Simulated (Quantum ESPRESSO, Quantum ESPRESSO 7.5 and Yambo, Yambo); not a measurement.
# Mg2Si (Fm-3m): a self-consistent loop beyond G0W0, cycle by cycle

Wanted: G0W0 and self-consistent gaps of Mg2Si (Fm-3m).

Method: PBE and many-body steps on it, plane waves, in Quantum ESPRESSO 7.5 and Yambo 5.3.0.

Most raw output is cut from this account.

### 1. The structure

The structure is cubic, space group Fm-3m (No. 225). Conventional cell: a = 6.350 Å, b = 6.350 Å, c = 6.350 Å, α = 90.00°, β = 90.00°, γ = 90.00°. Nearest to Mg lie 4 Si at 2.75 Å. Nearest to Si lie 8 Mg at 2.75 Å. Farther neighbours are not listed.

The cell and positions come from the Crystallography Open Database and are kept as given unless a step says otherwise.

### 2. Empty states on the mesh, 4×4×4 mesh, 106 bands

This step: Quantum ESPRESSO 7.5; DFT, PBE, plane waves, norm-conserving pseudopotentials.

The sums over transitions need many empty states on a uniform mesh; this step solves for them.

pw.in

```
&control
  calculation = 'nscf'
  prefix = 'x'
  outdir = 'o'
  pseudo_dir = 'pseudo'
/
&system
  ibrav = 0
  nat = 3
  ntyp = 2
  ecutwfc = 76.0
  nbnd = 106
  force_symmorphic = .true.
/
&electrons
  conv_thr = 1e-9
  electron_maxstep = 80
  diago_full_acc = .true.
  diago_thr_init = 5e-6
/
ATOMIC_SPECIES
  Mg 24.305 Mg.upf
  Si 28.085 Si.upf
CELL_PARAMETERS angstrom
  -0.0000000000 3.1750000000 3.1750000000
  3.1750000000 -0.0000000000 3.1750000000
  3.1750000000 3.1750000000 -0.0000000000
ATOMIC_POSITIONS crystal
  Mg 0.2500000000 0.2500000000 0.2500000000
  Mg 0.7500000000 0.7500000000 0.7500000000
  Si 0.0000000000 0.0000000000 0.0000000000
K_POINTS automatic
  4 4 4 0 0 0
```

Command:

```bash
$ OMP_NUM_THREADS=1 mpirun -n 8 pw.x -nk 4 -in pw.in > pw.out
```

Elapsed: 4 s, on 8 MPI ranks of Arm Neoverse V2, shared host; peak memory 0.54 GiB; 31 s of CPU time.

This step gave:

| Item | Value |
| --- | --- |
| gap | 0.2027 eV |
| k of the valence top | 0, 0, 0 |
| k of the conduction bottom | 0, -0.5, -0.5 |
| least direct gap | 1.861 eV |
| k points computed | 8 |
| lowest point of the top converged band, above the valence top | 63.9215 eV |

On this mesh the gap is 0.203 eV.

The density comes from a self-consistent run that is not shown.

### 3. Conversion and set-up

This step: Yambo 5.3.0; conversion and set-up on PBE, plane waves, norm-conserving pseudopotentials.

The states are converted to the many-body program's format and the q mesh is built.

Command:

```bash
$ (cd o/x.save; p2y > p2y.log; mv SAVE ../..); yambo > setup.log
```

### 4. G0W0

G0W0 replaces the xc potential by the self-energy, built once from these orbitals. Only a window of levels is corrected, while the sums run over the empty bands that the input names.

This step: G0W0 on PBE, plane waves, norm-conserving pseudopotentials.

gw1.in

```
HF_and_locXC
gw0
dyson
ppa
em1d
rim_cut
RandQpts= 1000000
RandGvec= 1 RL
EXXRLvcs= 76 Ry
VXCRLvcs= 304 Ry
Chimod= "HARTREE"
% BndsRnXp
 1 | 106 |
%
NGsBlkXp= 9 Ry
% LongDrXp
 1 | 1 | 1 |
%
% GbndRnge
 1 | 106 |
%
DysSolver= "n"
ExtendOut
PPAPntXp= 27.21138 eV
% QPkrange
 1 | 1 | 11 | 14 |
 7 | 7 | 11 | 14 |
%
```

Command:

```bash
$ OMP_NUM_THREADS=1 mpirun -n 8 yambo -F gw1.in -J gw1 -C gw1 > gw1.log
```

Numbers from this step:

- G0W0 gap on the points computed: 0.6076 eV
- starting gap on the mesh: 0.2027 eV
- k of the valence top: 0, 0, 0
- k of the conduction bottom: 0, -0.5, -0.5
- least direct G0W0 gap on the computed points: 2.354 eV
- Z at the valence top: 0.7594
- Z at the conduction bottom: 0.7813

The gap on the mesh goes from 0.20 eV to 0.61 eV, a correction of +0.40 eV.

### 5. evGW0, cycle 1

This step: evGW0 on PBE, plane waves, norm-conserving pseudopotentials.

gw3.in, as its differences from gw1.in of step 4:

```diff
@@ -25,4 +25,4 @@
 % QPkrange
- 1 | 1 | 11 | 14 |
- 7 | 7 | 11 | 14 |
+ 1 | 8 | 9 | 17 |
 %
+GfnQPdb= "E < ./gw2/ndb.QP"
```

Command:

```bash
$ OMP_NUM_THREADS=1 mpirun -n 8 yambo -F gw3.in -J gw3,gw1_W -C gw3 > gw3.log
```

This step gave:

| Quantity | Value |
| --- | --- |
| quasiparticle gap on the mesh | 0.6377 eV |
| gap of the density functional on the mesh | 0.2027 eV |
| k of the valence top | 0, 0, 0 |
| k of the conduction bottom | 0, -0.5, -0.5 |
| least direct quasiparticle gap on the computed points | 2.411 eV |
| Z at the valence top | 0.7629 |
| Z at the conduction bottom | 0.7891 |

Against G0W0 in Yambo (4×4×4 mesh, 106 bands, screening to 122.5 eV, Godby-Needs plasmon pole), the gap moves by +0.030 eV.

The program's own table gives 0.723 eV, which is too large where the input levels are shifted: this version takes Σc at the unshifted level E₀, yet steps from the shifted one. The value above is the Newton step from E₀, E₀ + Z(Σc + Σx − Vxc), rebuilt from the printed columns.

### 6. evGW0, cycle 2

The corrected levels of the last cycle go back in.

gw4.in, as its differences from gw3.in of step 5:

```diff
@@ -27,2 +27,2 @@
 %
-GfnQPdb= "E < ./gw2/ndb.QP"
+GfnQPdb= "E < ./gw3_fix/ndb.QP"
```

Command:

```bash
$ OMP_NUM_THREADS=1 mpirun -n 8 yambo -F gw4.in -J gw4,gw1_W -C gw4 > gw4.log
```

This step gave:

```yaml
quasiparticle_gap_on_the_mesh: 0.6469 eV
gap_of_the_density_functional_on_the_mesh: 0.2027 eV
k_of_the_valence_top: 0, 0, 0
k_of_the_conduction_bottom: 0, -0.5, -0.5
least_direct_quasiparticle_gap_on_the_computed_points: 2.417 eV
```

Against the cycle before, the gap moves by +0.009 eV.

The program's own table gives 0.739 eV, which is too large where the input levels are shifted: this version takes Σc at the unshifted level E₀, yet steps from the shifted one. The value above is the Newton step from E₀, E₀ + Z(Σc + Σx − Vxc), rebuilt from the printed columns.

### 7. evGW, cycle 1

This step: evGW on PBE, plane waves, norm-conserving pseudopotentials.

gw5.in, as its differences from gw4.in of step 6:

```diff
@@ -27,2 +27,3 @@
 %
-GfnQPdb= "E < ./gw3_fix/ndb.QP"
+GfnQPdb= "E < ./gw2/ndb.QP"
+XfnQPdb= "E < ./gw2/ndb.QP"
```

Command:

```bash
$ OMP_NUM_THREADS=1 mpirun -n 8 yambo -F gw5.in -J gw5 -C gw5 > gw5.log
```

Numbers from this step:

```yaml
quasiparticle_gap_on_the_mesh: 0.6847 eV
gap_of_the_density_functional_on_the_mesh: 0.2027 eV
k_of_the_valence_top: 0, 0, 0
k_of_the_conduction_bottom: 0, -0.5, -0.5
least_direct_quasiparticle_gap_on_the_computed_points: 2.470 eV
```

Against G0W0 in Yambo (4×4×4 mesh, 106 bands, screening to 122.5 eV, Godby-Needs plasmon pole), the gap moves by +0.077 eV.

The program's own table gives 0.766 eV, which is too large where the input levels are shifted: this version takes Σc at the unshifted level E₀, yet steps from the shifted one. The value above is the Newton step from E₀, E₀ + Z(Σc + Σx − Vxc), rebuilt from the printed columns.

### 8. evGW, cycle 2

gw6.in, as its differences from gw5.in of step 7:

```diff
@@ -27,3 +27,3 @@
 %
-GfnQPdb= "E < ./gw2/ndb.QP"
-XfnQPdb= "E < ./gw2/ndb.QP"
+GfnQPdb= "E < ./gw5_fix/ndb.QP"
+XfnQPdb= "E < ./gw5_fix/ndb.QP"
```

Command:

```bash
$ OMP_NUM_THREADS=1 mpirun -n 8 yambo -F gw6.in -J gw6 -C gw6 > gw6.log
```

This step gave:

```
quasiparticle gap on the mesh                         : 0.7095 eV
gap of the density functional on the mesh             : 0.2027 eV
k of the valence top                                  : 0, 0, 0
k of the conduction bottom                            : 0, -0.5, -0.5
least direct quasiparticle gap on the computed points : 2.497 eV
```

Against the cycle before, the gap moves by +0.025 eV.

The program's own table gives 0.805 eV, which is too large where the input levels are shifted: this version takes Σc at the unshifted level E₀, yet steps from the shifted one. The value above is the Newton step from E₀, E₀ + Z(Σc + Σx − Vxc), rebuilt from the printed columns.

### 9. evGW, cycle 3

gw7.in, as its differences from gw6.in of step 8:

```diff
@@ -27,3 +27,3 @@
 %
-GfnQPdb= "E < ./gw5_fix/ndb.QP"
-XfnQPdb= "E < ./gw5_fix/ndb.QP"
+GfnQPdb= "E < ./gw6_fix/ndb.QP"
+XfnQPdb= "E < ./gw6_fix/ndb.QP"
```

Command:

```bash
$ OMP_NUM_THREADS=1 mpirun -n 8 yambo -F gw7.in -J gw7 -C gw7 > gw7.log
```

Numbers from this step:

```yaml
quasiparticle_gap_on_the_mesh: 0.7151 eV
gap_of_the_density_functional_on_the_mesh: 0.2027 eV
k_of_the_valence_top: 0, 0, 0
k_of_the_conduction_bottom: 0, -0.5, -0.5
least_direct_quasiparticle_gap_on_the_computed_points: 2.503 eV
```

Against the cycle before, the gap moves by +0.006 eV.

The program's own table gives 0.815 eV, which is too large where the input levels are shifted: this version takes Σc at the unshifted level E₀, yet steps from the shifted one. The value above is the Newton step from E₀, E₀ + Z(Σc + Σx − Vxc), rebuilt from the printed columns.

### 10. The runs together

```csv
run,mesh,bands,screening cutoff (eV),DFT gap (eV),gap on the mesh (eV),direct (eV)
G0W0,4×4×4,106,122.5,0.203,0.608,2.354
"evGW0, cycle 1",4×4×4,106,122.5,0.203,0.638,2.411
"evGW0, cycle 2",4×4×4,106,122.5,0.203,0.647,2.417
"evGW, cycle 1",4×4×4,106,122.5,0.203,0.685,2.470
"evGW, cycle 2",4×4×4,106,122.5,0.203,0.709,2.497
"evGW, cycle 3",4×4×4,106,122.5,0.203,0.715,2.503
```

### 11. Results

* G0W0: 0.608 eV
* evGW0, cycle 1: 0.638 eV
* evGW0, cycle 2: 0.647 eV
* evGW, cycle 1: 0.685 eV
* evGW, cycle 2: 0.709 eV
* evGW, cycle 3: 0.715 eV
* known limits: not at the basis limit; coarse k mesh

What this shows: evGW0 ends at 0.65 eV, +0.04 eV from G0W0, after 2 cycles; the last moved the gap by 0.009 eV. evGW ends at 0.72 eV, +0.11 eV from G0W0, after 3 cycles; the last moved the gap by 0.006 eV. Bands and cutoff are finite, so the gap is not at the basis limit. The miss can reach some tenths of an eV and take either sign; the mesh is an error of its own. The 4×4×4 mesh is coarse for this cell, which bears on the long-range parts of exchange and screening.

[Paths, hosts, dates, memory and timing lines, banners, echoed tables and standing remarks are left out of the program output.]

[Logs are printed without paths, hosts, clocks, repeated set-up lines and the standing remarks that a program may print on its own settings, such as how far it seeks lower states.]

[Runs of the session that timed out or met a known fault of the program may be left out.]

[Hosts, paths, dates, database ids (printed as entryN), source tags and the programs' standing remarks are cut or masked in the printed files.]
